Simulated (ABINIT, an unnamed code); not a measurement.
# K2S (Fm-3m): Bethe-Salpeter spectra with ABINIT, part 3 of 3

Wanted: excitons and ε₂ of K2S (Fm-3m), with cost.

ABINIT 10.8.3.22 (patched build) and the unnamed code; PBE and many-body steps on it, plane waves. Known limits of the many-body steps: not at the basis limit; coarse k mesh; bindings not settled in the k mesh.

So far. Step 13 (Empty states on the mesh, 4×4×4 mesh, 27 bands): On this mesh the gap is 2.496 eV.

**14. Denser, shifted k mesh (4×4×4)**

This step: Bethe-Salpeter equation on PBE with a scissors shift, plane waves, norm-conserving pseudopotentials.

File run.abi:

```
acell 3*1.0 Angstrom
rprim 
  -0.000000000000 3.695500000000 3.695500000000
  3.695500000000 -0.000000000000 3.695500000000
  3.695500000000 3.695500000000 -0.000000000000
ntypat 2
znucl 19 16
natom 3
typat 1 1 2
xred 
  0.250000000000 0.250000000000 0.250000000000
  0.750000000000 0.750000000000 0.750000000000
  0.000000000000 0.000000000000 0.000000000000
pp_dirpath "pseudos"
pseudos "K.upf, S.upf"
ecut 33
ngkpt 4 4 4
nshiftk 1
shiftk 0.11 0.21 0.31
kptopt 3
chksymbreak 0
istwfk *1
occopt 1
irdwfk 1
optdriver 99
bs_calctype 1
mbpt_sciss 1.316 eV
bs_loband 10
nband 18
bs_exchange_term 1
bs_coulomb_term 21
bs_coupling 0
bs_algorithm 2
bs_freq_mesh 0 10 0.1 eV
zcut 0.15 eV
ecuteps 3
ecutwfn 16.5
inclvkb 2
mdf_epsinf 3.1
irdden 1
bs_haydock_niter 300
bs_haydock_tol -0.02 0
indata_prefix "in"
outdata_prefix "out"
tmpdata_prefix "tmp"
```

Command:

```
$ abinit run.abi > log
```

Numbers of over 12 decimals in the logs are rounded to 6 here.

What it wrote:

```text
.Version 10.8.3.22 of ABINIT. v10.8.2 released Aug 2026.

 Symmetries : space group Fm -3 m (#225); Bravais cF (face-center cubic)
[... echo of the input left out ...]
== DATASET  1 ==================================================================
-   mpi_nproc: 1, omp_nthreads: -1 (-1 if OMP is not activated)

--- !DatasetInfo
iteration_state: {dtset: 1, }
dimensions: {natom: 3, nkpt: 64, mband: 18, nsppol: 1, nspinor: 1, nspden: 1, mpw: 2197, }
cutoff_energies: {ecut:  16.5, pawecutdg:  -1.0, }
[...]
0.1000   2.6924   0.0025   2.3285   0.0011   2.6451   0.0023
   0.2000   2.6949   0.0049   2.3295   0.0022   2.6474   0.0046
[...]
0.8000   2.7460   0.0215   2.3517   0.0091   2.6948   0.0198
   0.9000   2.7613   0.0247   2.3581   0.0103   2.7089   0.0227

== END DATASET(S) ==============================================================
================================================================================

 -outvars: echo values of variables after computation  --------
           etotal      0.0000000000E+00
            nband          18
             nkpt          64
          spgroup         225
 [... the other variables as echoed above ...]

 Calculation completed.
```

This step gave:

```
direct gap of the transition levels : 4.004 eV
transitions in the window           : 1152
Coulomb term of one mesh cell       : 0.7085 eV
```

Mean over the three Cartesian directions of q; broadening 0.15 eV; transition window only. Limits: finite bands, cutoff and mesh; exciton not shown settled in the k mesh. Table of ε₂ by photon energy; read off at these points:

| photon energy (eV) | BSE | no electron-hole interaction | Kohn-Sham, no shift |
| --- | --- | --- | --- |
| 0.00 | 0 | 0 | 0 |
| 0.30 | 0.00693 | 0.0033 | 0.00747 |
| 0.50 | 0.0118 | 0.0055 | 0.0127 |
| 0.80 | 0.0197 | 0.00907 | 0.0214 |
| 1.10 | 0.0293 | 0.0130 | 0.0320 |
| 1.40 | 0.0414 | 0.0173 | 0.0460 |
| 1.60 | 0.0518 | 0.0207 | 0.0588 |
| 1.90 | 0.0734 | 0.0267 | 0.0884 |
| 2.20 | 0.108 | 0.0342 | 0.152 |
| 2.40 | 0.148 | 0.0405 | 0.270 |
| 2.70 | 0.271 | 0.0532 | 0.950 |
| 3.00 | 0.749 | 0.0725 | 0.550 |
| 3.20 | 2.23 | 0.0928 | 0.963 |
| 3.30 | 2.76 | 0.107 | 1.40 |
| 3.50 | 1.50 | 0.153 | 2.02 |
| 3.80 | 3.48 | 0.387 | 2.79 |
| 3.90 | 3.57 | 0.639 | 3.08 |
| 4.10 | 3.03 | 0.822 | 3.27 |
| 4.30 | 2.37 | 0.549 | 3.38 |
| 4.60 | 2.37 | 1.35 | 2.02 |
| 4.90 | 1.55 | 2.25 | 1.10 |
| 5.10 | 1.16 | 2.74 | 1.67 |
| 5.40 | 1.47 | 3.22 | 4.15 |
| 5.70 | 4.04 | 3.06 | 5.00 |
| 5.90 | 5.01 | 2.09 | 4.50 |
| 6.00 | 5.21 | 1.65 | 4.30 |
| 6.20 | 3.70 | 1.11 | 3.48 |
| 6.50 | 2.51 | 2.25 | 2.69 |
| 6.80 | 2.14 | 4.75 | 1.75 |
| 7.00 | 1.81 | 5.06 | 1.48 |
| 7.30 | 1.48 | 4.35 | 1.64 |
| 7.60 | 1.35 | 3.14 | 1.87 |
| 7.80 | 1.74 | 2.71 | 1.21 |
| 8.10 | 1.72 | 1.81 | 0.546 |
| 8.40 | 1.18 | 1.52 | 0.207 |
| 8.60 | 0.852 | 1.63 | 0.140 |
| 8.90 | 0.306 | 1.91 | 0.093 |
| 9.20 | 0.140 | 1.02 | 0.0684 |
| 9.50 | 0.0887 | 0.403 | 0.0533 |
| 9.70 | 0.0708 | 0.216 | 0.0460 |
| 10.00 | 0.0536 | 0.124 | 0.0377 |

**15. Negative scissors**

run.abi, as its differences from that of step 14:

```diff
@@ -16,6 +16,6 @@
 ecut 33
-ngkpt 4 4 4
+ngkpt 2 2 2
 nshiftk 1
-shiftk 0.11 0.21 0.31
-kptopt 3
+shiftk 0 0 0
+kptopt 1
 chksymbreak 0
@@ -26,18 +26,15 @@
 bs_calctype 1
-mbpt_sciss 1.316 eV
+mbpt_sciss -3.0 eV
 bs_loband 10
-nband 18
+nband 14
 bs_exchange_term 1
-bs_coulomb_term 21
+bs_coulomb_term 11
 bs_coupling 0
-bs_algorithm 2
-bs_freq_mesh 0 10 0.1 eV
+bs_algorithm 1
+bs_freq_mesh 0 3 0.05 eV
 zcut 0.15 eV
-ecuteps 3
+ecuteps 3.6
 ecutwfn 16.5
 inclvkb 2
-mdf_epsinf 3.1
-irdden 1
-bs_haydock_niter 300
-bs_haydock_tol -0.02 0
+irdscr 1
 indata_prefix "in"
```

Command:

```
$ abinit run.abi > log
```

What it wrote:

```text
.Version 10.8.3.22 of ABINIT. v10.8.2 released Aug 2026.

 Symmetries : space group Fm -3 m (#225); Bravais cF (face-center cubic)
================================================================================
 Values of the parameters that define the memory need of the present run
     intxc =       0    ionmov =       0      iscf =       7    lmnmax =       6
     lnmax =       6     mgfft =      40  mpssoang =       3    mqgrid =    3001
     natom =       3  nloc_mem =       1    nspden =       1   nspinor =       1
    nsppol =       1      nsym =      48    n1xccc =    2501    ntypat =       2
    occopt =       1   xclevel =       2
-    mband =          14        mffmem =           1         mkmem =           3
       mpw =        2200          nfft =       64000          nkpt =           3
================================================================================
  Rough estimation (10% accuracy) of disk space for files :
================================================================================

--------------------------------------------------------------------------------
------------- Echo of variables that govern the present computation ------------
--------------------------------------------------------------------------------
 -outvars: echo values of preprocessed input variables --------
            acell      1.8897261259E+00  1.8897261259E+00  1.8897261259E+00 Bohr

     bs_algorithm           1
     bs_freq_mesh      0.00000000E+00  1.10247967E-01  1.83746611E-03 Hartree
        bs_loband          10
      chksymbreak           0
             ecut      1.65000000E+01 Hartree
          ecuteps      3.60000000E+00 Hartree
          ecutwfn      1.65000000E+01 Hartree
-          fftalg         112
           irdscr           1
[...]
3)     5.00000000E-01  5.00000000E-01  0.00000000E+00       0.37500

 Together with 48 symmetry operations and time-reversal symmetry
 yields     8 points in the full Brillouin Zone.

 ==== Q-mesh for the screening function ====
 Number of points in the irreducible wedge :     3
 Reduced coordinates and weights :

     1)     0.00000000E+00  0.00000000E+00  0.00000000E+00       0.12500
     2)     5.00000000E-01  0.00000000E+00  0.00000000E+00       0.50000
     3)     5.00000000E-01  5.00000000E-01  0.00000000E+00       0.37500

 Together with 48 symmetry operations and time-reversal symmetry
 yields     8 points in the full Brillouin Zone.

 vcoul_init : cutoff-mode = AUXILIARY_FUNCTION
 q-points for optical limit:   1
     1)      0.000010    0.000020    0.000030
 setmesh: FFT mesh size selected  =    27x   27x   27
          total number of points  =        19683

 ==== Fundamental parameters for the solution of the Bethe-Salpeter equation: ====
 Algorithm: Direct diagonalization.
 Dimension of the v, W matrices,  npweps  = 229
 Cutoff for the wavefunctions,    npwwfn  = 2133
 Number of k-points in the IBZ,   nkibz   = 3
 Highest empty band included,     nband   = 14
 === Spin UP ===
 Number of resonant transitions          48
 Lowest occupied state                   10
 Highest occupied state                  12
 Lowest unoccupied state                 13
 Highest unoccupied state                14
 Minimum frequency [eV]           Emin    =   0.00
 Maximum frequency [eV]           Emax    =   3.00
 Frequency step [eV]              dE      =   0.05
 Lorentzian broadening [eV]       eta     =   0.15
 RPA L0 with KS energies and KS wavefunctions
 Scissors operator energy [eV] =         -3.00
 Local fields effects (v term) included

--- from the log ---
#15  0x52b1e6529bab in MPI_File_open
#16  0x52b1e68fb02b in MPI_FILE_OPEN
#17  0x52b1dee81e57 in ???
#18  0x52b1deca5f8b in ???
#19  0x52b1de454eaf in ???
#20  0x52b1de38699b in ???
#21  0x52b1de373f27 in ???
#22  0x52b1de379403 in ???
#23  0x52b1e6c86573 in __libc_start_call_main
#24  0x52b1e6c86657 in __libc_start_main_impl
#25  0x52b1de3705af in __memset_generic
#26  0xffffffffffffffff in ???
```

The run stopped with an error.

The program's words: #15  0x52b1e6529bab in MPI_File_open #16  0x52b1e68fb02b in MPI_FILE_OPEN #23  0x52b1e6c86573 in __libc_start_call_main #24  0x52b1e6c86657 in __libc_start_main_impl

The fault put into this input: negative scissors.

**16. The runs together**

| run | mesh | transitions | broadening (eV) | direct gap (eV) | lowest state (eV) | binding (eV) | mesh cell's term (eV) | tallest peak (eV) | height |
| --- | --- | --- | --- | --- | --- | --- | --- | --- | --- |
| excitons | 2×2×2 | 96 | 0.15 | 3.912 | 2.821 | 1.091 | 1.291 | 2.80 | 9.23 |
| triplet (no exchange term) | 2×2×2 | 48 | 0.15 | 3.912 | 2.739 | 1.174 | 1.291 | - | - |
| beyond Tamm-Dancoff | 2×2×2 | 48 | 0.15 | 3.912 | 2.820 | 1.092 | 1.291 | 2.80 | 8.87 |
| RPA with local fields (no direct term) | 2×2×2 | 96 | 0.15 | 3.912 | - | - | - | 8.10 | 6.69 |
| model screening | 2×2×2 | 96 | 0.15 | 3.912 | - | - | 1.417 | 5.20 | 7.93 |
| denser, shifted k mesh (4×4×4) | 4×4×4 | 1152 | 0.15 | 4.004 | - | - | 0.709 | 6.00 | 5.21 |
| denser, shifted k mesh (4×4×4) | 4×4×4 | 1152 | 0.15 | 4.004 | - | - | 0.709 | 6.00 | 5.21 |

**17. What came out**

| Item | Value |
| --- | --- |
| excitons | lowest state 2.821 eV (not settled in the k mesh) |
| triplet (no exchange term) | lowest state 2.739 eV (not settled in the k mesh) |
| beyond Tamm-Dancoff | lowest state 2.820 eV (not settled in the k mesh) |
| RPA with local fields (no direct term) | tallest peak 8.1 eV |
| model screening | tallest peak 5.2 eV |
| denser, shifted k mesh (4×4×4) | tallest peak 6.0 eV |
| denser, shifted k mesh (4×4×4) | tallest peak 6.0 eV |

In words: On the 2×2×2 mesh the lowest exciton lies at 2.821 eV, 1.091 eV below the direct gap; one cell of the mesh carries a screened Coulomb term of 1.29 eV, so this binding is not shown settled. Triplet (no exchange term), against «excitons (2×2×2)»: the lowest state moves by −0.083 eV (keys changed: nband, bs_exchange_term and bs_freq_mesh). Triplets are dark. Beyond Tamm-Dancoff, against «excitons (2×2×2)»: the lowest state stays within 0.01 eV (keys changed: nband, bs_coupling and bs_freq_mesh). RPA with local fields (no direct term), against «excitons (2×2×2)»: the tallest peak goes from 2.80 eV to 8.10 eV (keys changed: bs_coulomb_term, bs_algorithm, bs_haydock_niter and bs_haydock_tol). Model screening, against «excitons (2×2×2)»: the tallest peak goes from 2.80 eV to 5.20 eV (keys changed: bs_coulomb_term, bs_algorithm, irdscr, mdf_epsinf, irdden, bs_haydock_niter and bs_haydock_tol). Denser, shifted k mesh (4×4×4), against «model screening (2×2×2)»: the tallest peak goes from 5.20 eV to 6.00 eV (keys changed: ngkpt, shiftk, kptopt, nband, ecuteps and the band window). Denser, shifted k mesh (4×4×4), against «denser, shifted k mesh (4×4×4)»: the tallest peak stays. For «beyond Tamm-Dancoff» the program prints the energy to 0.01 eV alone, so further digits and smaller shifts mean nothing. A rigid shift treats all transitions alike. In the G0W0 table the openings from the upper filled bands to the empty bands at the same k run from +1.31 to +2.50 eV (median +2.22), where the shift is +1.32 eV, so peaks stand off by such differences. Lines within a few meV of each other can be one level split by numerical noise, or distinct levels. Screening is static and electronic alone, and only transitions inside the band window count. The 2×2×2 mesh is coarse for this cell, which bears on the long-range parts of exchange and screening.

[Paths, hosts, dates, memory and timing lines, banners, echoed tables and standing remarks are left out of the program output.]

[Logs are printed without paths, hosts, clocks, repeated set-up lines and the standing remarks that a program may print on its own settings, such as how far it seeks lower states.]

[Runs of the session that timed out or met a known fault of the program may be left out.]

[Hosts, paths, dates, database ids (printed as entryN), source tags and the programs' standing remarks are cut or masked in the printed files.]

[G0W0 gaps are taken among the corrected bands and points alone; a level outside them can change the order at an edge.]

[Where the unnamed code stands beside ABINIT at settings called matched, ABINIT's density can come from a denser mesh and the files from another edition; pairs whose starting gaps differed by over 0.03 eV were left out, so agreement reads better than it is.]
